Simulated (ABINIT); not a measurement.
# Be2C (Fm-3m): Bethe-Salpeter spectra with ABINIT, part 2 of 2

Aim: the absorption spectrum of Be2C (Fm-3m) with electron-hole interaction, and what each part of the kernel does.

ABINIT 10.8.3.22 (patched build); PBE and many-body steps on it, plane waves. Known limits of the many-body steps: not at the basis limit; coarse k mesh; bindings not settled in the k mesh.

So far. Step 12 (Empty states on the mesh, 8×8×8 mesh, 21 bands): On this mesh the gap is 1.249 eV.

The database entry behind the starting cell differs from later determinations by our own check (0.1 to 0.3 % short, probably kX units), so it need not match the best structure at ambient conditions.

## (13) Denser, shifted k mesh (8×8×8)

This step: Bethe-Salpeter equation on PBE with a scissors shift, plane waves, norm-conserving pseudopotentials.

run.abi reads:

```
acell 3*1.0 Angstrom
rprim 
  -0.000000000000 2.165000000000 2.165000000000
  2.165000000000 -0.000000000000 2.165000000000
  2.165000000000 2.165000000000 -0.000000000000
ntypat 2
znucl 4 6
natom 3
typat 1 1 2
xred 
  0.250000000000 0.250000000000 0.250000000000
  0.750000000000 0.750000000000 0.750000000000
  0.000000000000 0.000000000000 0.000000000000
pp_dirpath "pseudos"
pseudos "Be.upf, C.upf"
ecut 38
ngkpt 8 8 8
nshiftk 1
shiftk 0.11 0.21 0.31
kptopt 3
chksymbreak 0
istwfk *1
occopt 1
irdwfk 1
optdriver 99
bs_calctype 1
mbpt_sciss 0.445 eV
bs_loband 4
nband 9
bs_exchange_term 1
bs_coulomb_term 21
bs_coupling 0
bs_algorithm 2
bs_freq_mesh 0 11 0.1 eV
zcut 0.15 eV
ecuteps 3
ecutwfn 19
inclvkb 2
mdf_epsinf 8.25
irdden 1
bs_haydock_niter 300
bs_haydock_tol -0.02 0
indata_prefix "in"
outdata_prefix "out"
tmpdata_prefix "tmp"
```

Started as:

```console
$ abinit run.abi > log
```

This step gave:

```yaml
direct_gap_of_the_transition_levels: 4.657 eV
transitions_in_the_window: 4608
coulomb_term_of_one_mesh_cell: 0.2272 eV
```

Mean over the three Cartesian directions of q; broadening 0.15 eV; transition window only. Limits: finite bands, cutoff and mesh; exciton not shown settled in the k mesh. ε₂ against photon energy; read off at these points:

```csv
photon energy (eV),BSE,no electron-hole interaction,"Kohn-Sham, no shift"
0.00,0,0,0
0.30,0.0115,0.0082,0.00997
0.60,0.0233,0.0166,0.0202
0.90,0.0356,0.0254,0.0309
1.20,0.0491,0.0347,0.0425
1.50,0.0640,0.0449,0.0552
1.80,0.0809,0.0562,0.0698
2.10,0.101,0.0691,0.0868
2.40,0.125,0.0843,0.107
2.70,0.155,0.102,0.133
2.90,0.179,0.117,0.155
3.20,0.228,0.144,0.198
3.50,0.299,0.180,0.267
3.80,0.420,0.233,0.408
4.10,0.702,0.328,0.950
4.40,2.02,0.580,1.95
4.70,2.57,1.75,1.81
5.00,3.11,1.55,2.76
5.30,5.11,2.25,4.05
5.60,6.46,3.38,4.13
5.90,8.20,4.18,6.06
6.20,14.0,4.98,7.97
6.50,17.7,7.14,9.98
6.80,22.5,9.12,15.9
7.10,33.5,11.9,24.0
7.40,25.3,20.6,29.6
7.70,12.0,28.1,15.1
8.00,7.83,21.8,10.7
8.20,7.71,13.5,11.2
8.50,8.30,10.8,11.0
8.80,7.75,10.9,10.4
9.10,6.14,10.8,8.42
9.40,5.33,9.39,7.96
9.70,5.14,7.93,7.51
10.00,4.46,7.75,6.23
10.30,3.39,6.88,4.66
10.60,2.77,5.40,4.41
10.90,2.52,4.54,3.54
```

## (14) Screening cutoff above the file's

run.abi: that of step 13 with these lines changed.

```diff
@@ -16,6 +16,6 @@
 ecut 38
-ngkpt 8 8 8
+ngkpt 4 4 4
 nshiftk 1
-shiftk 0.11 0.21 0.31
-kptopt 3
+shiftk 0 0 0
+kptopt 1
 chksymbreak 0
@@ -28,16 +28,13 @@
 bs_loband 4
-nband 9
+nband 8
 bs_exchange_term 1
-bs_coulomb_term 21
+bs_coulomb_term 11
 bs_coupling 0
-bs_algorithm 2
-bs_freq_mesh 0 11 0.1 eV
+bs_algorithm 1
+bs_freq_mesh 0 8 0.05 eV
 zcut 0.15 eV
-ecuteps 3
+ecuteps 13.2
 ecutwfn 19
 inclvkb 2
-mdf_epsinf 8.25
-irdden 1
-bs_haydock_niter 300
-bs_haydock_tol -0.02 0
+irdscr 1
 indata_prefix "in"
```

Started as:

```console
$ abinit run.abi > log
```

The run ended normally, though the input holds a fault or crude settings.

The fault put into this input: screening cutoff above the file's.

## (15) The runs together

```csv
run,mesh,transitions,broadening (eV),direct gap (eV),lowest state (eV),binding (eV),mesh cell's term (eV),tallest peak (eV),height
excitons,4×4×4,576,0.15,4.616,4.171,0.445,0.454,6.70,57.0
triplet (no exchange term),4×4×4,576,0.15,4.616,4.151,0.465,0.454,-,-
beyond Tamm-Dancoff,4×4×4,576,0.15,4.616,4.170,0.446,0.454,6.65,58.1
RPA with local fields (no direct term),4×4×4,576,0.15,4.616,-,-,-,7.90,77.9
model screening,4×4×4,576,0.15,4.616,-,-,0.454,6.70,54.1
"denser, shifted k mesh (6×6×6)",6×6×6,1944,0.15,4.689,-,-,0.303,6.90,31.5
"denser, shifted k mesh (8×8×8)",8×8×8,4608,0.15,4.657,-,-,0.227,7.10,33.5
```

## (16) Outcome

- excitons: lowest state 4.171 eV (not settled in the k mesh)
- triplet (no exchange term): lowest state 4.151 eV (not settled in the k mesh)
- beyond Tamm-Dancoff: lowest state 4.170 eV (not settled in the k mesh)
- RPA with local fields (no direct term): tallest peak 7.9 eV
- model screening: tallest peak 6.7 eV
- denser, shifted k mesh (6×6×6): tallest peak 6.9 eV
- denser, shifted k mesh (8×8×8): tallest peak 7.1 eV

In words: On the 4×4×4 mesh the lowest exciton lies at 4.171 eV, 0.445 eV below the direct gap; one cell of the mesh carries a screened Coulomb term of 0.45 eV, so this binding is not shown settled. That state is dark or weak; the first strong one lies at 4.190 eV. Bindings below are those of the lowest state. The rigid shift leaves the direct gap −0.50 eV from the G0W0 value, so all exciton energies with it are off by about as much; bindings are little touched. Triplet (no exchange term), against «excitons (4×4×4)»: the lowest state moves by −0.020 eV (keys changed: bs_exchange_term and bs_freq_mesh). Triplets are dark. Beyond Tamm-Dancoff, against «excitons (4×4×4)»: the lowest state stays within 0.01 eV (keys changed: bs_coupling and bs_freq_mesh). RPA with local fields (no direct term), against «excitons (4×4×4)»: the tallest peak goes from 6.70 eV to 7.90 eV (keys changed: bs_coulomb_term, bs_algorithm, bs_haydock_niter and bs_haydock_tol). Model screening, against «excitons (4×4×4)»: the tallest peak stays (keys changed: bs_coulomb_term, bs_algorithm, irdscr, mdf_epsinf, irdden, bs_haydock_niter and bs_haydock_tol). Denser, shifted k mesh (6×6×6), against «model screening (4×4×4)»: the tallest peak goes from 6.70 eV to 6.90 eV (keys changed: ngkpt, shiftk, kptopt and ecuteps). Denser, shifted k mesh (8×8×8), against «denser, shifted k mesh (6×6×6)»: the tallest peak goes from 6.90 eV to 7.10 eV (keys changed: ngkpt). For «beyond Tamm-Dancoff» the program prints the energy to 0.01 eV alone, so further digits and smaller shifts mean nothing. A rigid shift treats all transitions alike. In the G0W0 table the openings from the upper filled bands to the empty bands at the same k run from +0.94 to +1.37 eV (median +0.94), where the shift is +0.45 eV, so peaks stand off by such differences. Lines within a few meV of each other can be one level split by numerical noise, or distinct levels. Screening is static and electronic alone, and only transitions inside the band window count. The 4×4×4 mesh is coarse for this cell, which bears on the long-range parts of exchange and screening.

[Paths, hosts, dates, memory and timing lines, banners, echoed tables and standing remarks are left out of the program output.]

[Logs are printed without paths, hosts, clocks, repeated set-up lines and the standing remarks that a program may print on its own settings, such as how far it seeks lower states.]

[Runs of the session that timed out or met a known fault of the program may be left out.]

[Hosts, paths, dates, database ids (printed as entryN), source tags and the programs' standing remarks are cut or masked in the printed files.]

[G0W0 gaps are taken among the corrected bands and points alone; a level outside them can change the order at an edge.]

[Where the unnamed code stands beside ABINIT at settings called matched, ABINIT's density can come from a denser mesh and the files from another edition; pairs whose starting gaps differed by over 0.03 eV were left out, so agreement reads better than it is.]
